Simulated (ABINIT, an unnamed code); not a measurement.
Planning a run of ABINIT 10.8.3 on AlCl3 (C2/m). The input:

```
acell 3*1.0 Angstrom
rprim 
  2.957000000000 -5.117000000000 0.000000000000
  2.957000000000 5.117000000000 0.000000000000
  -1.925331082300 0.000000000000 5.838750227900
ntypat 2
znucl 13 17
natom 8
typat 1 1 2 2 2 2 2 2
xred 
  0.833800000000 0.166200000000 0.000000000000
  0.166200000000 0.833800000000 0.000000000000
  0.069510000000 0.426890000000 0.775200000000
  0.573110000000 0.930490000000 0.224800000000
  0.930490000000 0.573110000000 0.224800000000
  0.426890000000 0.069510000000 0.775200000000
  0.214700000000 0.214700000000 0.226300000000
  0.785300000000 0.785300000000 0.773700000000
pp_dirpath "pseudos"
pseudos "Al.upf, Cl.upf"
ecut 25
ngkpt 4 4 4
nshiftk 1
shiftk 0 0 0
kptopt 1
chksymbreak 0
nband 32
occopt 1
tolvrs 1e-10
nstep 60
prtwf 0
optforces 0
optstress 0
indata_prefix "in"
outdata_prefix "out"
tmpdata_prefix "tmp"
```

```sh
OMP_NUM_THREADS=1 mpirun -n 4 abinit run.abi > log
```

Estimate wall time and host memory on 4 MPI ranks of Arm Neoverse V1, shared host.

It took 70 s; on shared hardware allow 35 s to 2.3 min. Peak host memory was 0.45 GiB.

[Paths, hosts, dates, memory and timing lines, banners, echoed tables and standing remarks are left out of the program output.]

[Logs are printed without paths, hosts, clocks, repeated set-up lines and the standing remarks that a program may print on its own settings, such as how far it seeks lower states.]

[Runs of the session that timed out or met a known fault of the program may be left out.]

[Hosts, paths, dates, database ids (printed as entryN), source tags and the programs' standing remarks are cut or masked in the printed files.]

[G0W0 gaps are taken among the corrected bands and points alone; a level outside them can change the order at an edge.]

[Where the unnamed code stands beside ABINIT at settings called matched, ABINIT's density can come from a denser mesh and the files from another edition; pairs whose starting gaps differed by over 0.03 eV were left out, so agreement reads better than it is.]
